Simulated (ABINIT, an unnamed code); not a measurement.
# TlCl (Fm-3m): G0W0 on several meshes in ABINIT, part 2 of 2

How does the mesh move the gap of TlCl (Fm-3m)?

ABINIT 10.8.3; LDA and many-body steps on it, plane waves. Known limits of the many-body steps: not at the basis limit; exchange with frozen shells missing; no spin-orbit coupling.

So far. Step 4 (4×4×4): The gap on the mesh goes from 2.18 eV to 3.80 eV, a correction of +1.62 eV. Step 5 (Empty states on the mesh, 6×6×6 mesh, 99 bands): On this mesh the gap is 2.175 eV.

### 7. 6×6×6

This step: G0W0 on LDA, plane waves, norm-conserving pseudopotentials.

run.abi reads:

```
acell 3*1.0 Angstrom
rprim 
  0.000000000000 3.219550764400 3.219550764400
  3.219550764400 0.000000000000 3.219550764400
  3.219550764400 3.219550764400 0.000000000000
ntypat 2
znucl 81 17
natom 2
typat 1 2
xred 
  0.000000000000 0.000000000000 0.000000000000
  0.500000000000 0.500000000000 0.500000000000
pp_dirpath "pseudos"
pseudos "Tl.upf, Cl.upf"
ecut 27
ngkpt 6 6 6
nshiftk 1
shiftk 0 0 0
kptopt 1
chksymbreak 0
istwfk *1
occopt 1
irdwfk 1
optdriver 4
nband 91
gwcalctyp 0
ecutsigx 27
symsigma 1
nkptgw 2
kptgw 
  0.5000000000 0.0000000000 0.0000000000
  0.0000000000 0.0000000000 0.0000000000
bdgw 
  8 13
  8 13
ecuteps 5.2
irdscr 1
ppmodel 1
indata_prefix "in"
outdata_prefix "out"
tmpdata_prefix "tmp"
```

Run with:

```
$ OMP_NUM_THREADS=1 mpirun -n 4 abinit run.abi > log
```

What it wrote:

```text
.Version 10.8.3 of ABINIT. v10.8.2 released Aug 2026.

 Symmetries : space group Fm -3 m (#225); Bravais cF (face-center cubic)
[... echo of the input left out ...]
== DATASET  1 ==================================================================
-   mpi_nproc: 4, omp_nthreads: 1 (-1 if OMP is not activated)

--- !DatasetInfo
iteration_state: {dtset: 1, }
dimensions: {natom: 2, nkpt: 16, mband: 91, nsppol: 1, nspinor: 1, nspden: 1, mpw: 3042, }
cutoff_energies: {ecut:  27.0, pawecutdg:  -1.0, }
electrons: {nelect:   2.00000000E+01, charge:   0.00000000E+00, occopt:   1.00000000E+00, tsmear:   1.00000000E-02, }

 SIGMA: Calculation of the GW corrections

 Based on a program developped by R.W. Godby, V. Olevano, G. Onida, and L. Reining.
 Incorporated in ABINIT by V. Olevano, G.-M. Rignanese, and M. Torrent.
.Using double precision arithmetic ; gwpc =  8

[... cell and pseudopotentials left out ...]
--------------------------------------------------------------------------------

 ==== K-mesh for the wavefunctions ====
 Number of points in the irreducible wedge :    16
[... list of points left out ...]
 Together with 48 symmetry operations and time-reversal symmetry
 yields   216 points in the full Brillouin Zone.

 ==== Q-mesh for screening function ====
 Number of points in the irreducible wedge :    16
[... list of points left out ...]
 Together with 48 symmetry operations and time-reversal symmetry
 yields   216 points in the full Brillouin Zone.

 vcoul_init : cutoff-mode = AUXILIARY_FUNCTION
 q-points for optical limit:   1
     1)      0.000010    0.000020    0.000030
 setmesh: FFT mesh size selected  =    45x   45x   45
          total number of points  =        91125

 Number of electrons calculated from density =   20.0000; Expected =   20.0000
[...]
number of omega for Sigma on real axis              0
 max omega for Sigma on real axis  [eV]           0.00
 zcut for avoiding poles [eV]                     0.10

 EPSILON^-1 parameters (SCR file):
 dimension of the eps^-1 matrix on file            259
 dimension of the eps^-1 matrix used               259
 number of plane-waves for wavefunctions          2975
 number of bands                                    91
 number of q-points in IBZ                          16
 number of frequencies                               2
 number of real frequencies                          1
 number of imag frequencies                          1

 matrix elements of self-energy operator (all in [eV])

 Perturbative Calculation

--- !SelfEnergy_ee
iteration_state: {dtset: 1, }
kpoint     : [   0.500,    0.000,    0.000, ]
spin       : 1
KS_gap     :    2.175
QP_gap     :    3.818
Delta_QP_KS:    1.642
data: !SigmaeeData |
     Band     E0 <VxcDFT>   SigX SigC(E0)      Z dSigC/dE  Sig(E)    E-E0       E
        8  -0.881 -13.990 -18.301   2.953   0.769  -0.300 -15.034  -1.044  -1.925
        9  -0.881 -13.990 -18.301   2.953   0.769  -0.300 -15.034  -1.044  -1.925
       10   0.742 -14.387 -17.220   1.488   0.790  -0.266 -15.449  -1.063  -0.321
[...]
--- !SelfEnergy_ee
iteration_state: {dtset: 1, }
kpoint     : [   0.000,    0.000,    0.000, ]
spin       : 1
KS_gap     :    8.549
QP_gap     :   10.518
Delta_QP_KS:    1.970
data: !SigmaeeData |
     Band     E0 <VxcDFT>   SigX SigC(E0)      Z dSigC/dE  Sig(E)    E-E0       E
[...]
12   7.496 -10.429  -6.257  -3.137   0.806  -0.240  -9.595   0.834   8.331
       13   7.496 -10.429  -6.257  -3.137   0.806  -0.240  -9.595   0.834   8.331

== END DATASET(S) ==============================================================
================================================================================

 -outvars: echo values of variables after computation  --------
           etotal      0.0000000000E+00
            nband          91
             nkpt          16
          spgroup         225
 [... the other variables as echoed above ...]

 Calculation completed.
```

Numbers from this step:

```yaml
g0w0_gap_on_the_points_computed: 3.818 eV
starting_gap_on_the_mesh: 2.175 eV
k_of_the_valence_top: 0.5, 0, 0
k_of_the_conduction_bottom: 0.5, 0, 0
z_at_the_valence_top: 0.79
z_at_the_conduction_bottom: 0.832
least_direct_g0w0_gap_on_the_computed_points: 3.818 eV
```

Against G0W0 in ABINIT (4×4×4 mesh, 91 bands, screening to 141.5 eV, Godby-Needs plasmon pole), the gap moves by +0.020 eV.

### 8. The runs together

```csv
run,mesh,bands,screening cutoff (eV),DFT gap (eV),gap on the mesh (eV),direct (eV),ε∞ used
4×4×4,4×4×4,91,141.5,2.175,3.798,3.798,4.52
6×6×6,6×6×6,91,141.5,2.175,3.818,3.818,4.26
```

### 9. Outcome

```json
{
 "4×4×4": "3.798 eV",
 "6×6×6": "3.818 eV",
 "known limits": "not at the basis limit; exchange with frozen shells missing; no spin-orbit coupling"
}
```

In words: 6×6×6: +0.020 eV against 4×4×4. Bands and cutoff are finite, so the gap is not at the basis limit. The miss can reach some tenths of an eV and take either sign; the mesh is an error of its own. In the G0W0 runs levels were corrected at 2 k points alone, so a gap called «on the mesh» is the least over those, and an edge elsewhere would be missed. Where an edge is built on 6p states of lead, bismuth or thallium, scalar-relativistic gaps usually stand too wide, by a few tenths to over one eV. The norm-conserving file of at least one element keeps a d shell over frozen s and p shells of the same row. Exchange with those shells is missing from the self-energy, an error of 0.3 to 0.9 eV in cases checked, whose sign depends on which edge lies on those atoms. The many-body steps are scalar-relativistic: spin-orbit coupling is not in them.

[Paths, hosts, dates, memory and timing lines, banners, echoed tables and standing remarks are left out of the program output.]

[Logs are printed without paths, hosts, clocks, repeated set-up lines and the standing remarks that a program may print on its own settings, such as how far it seeks lower states.]

[Runs of the session that timed out or met a known fault of the program may be left out.]

[Hosts, paths, dates, database ids (printed as entryN), source tags and the programs' standing remarks are cut or masked in the printed files.]

[G0W0 gaps are taken among the corrected bands and points alone; a level outside them can change the order at an edge.]

[Where the unnamed code stands beside ABINIT at settings called matched, ABINIT's density can come from a denser mesh and the files from another edition; pairs whose starting gaps differed by over 0.03 eV were left out, so agreement reads better than it is.]
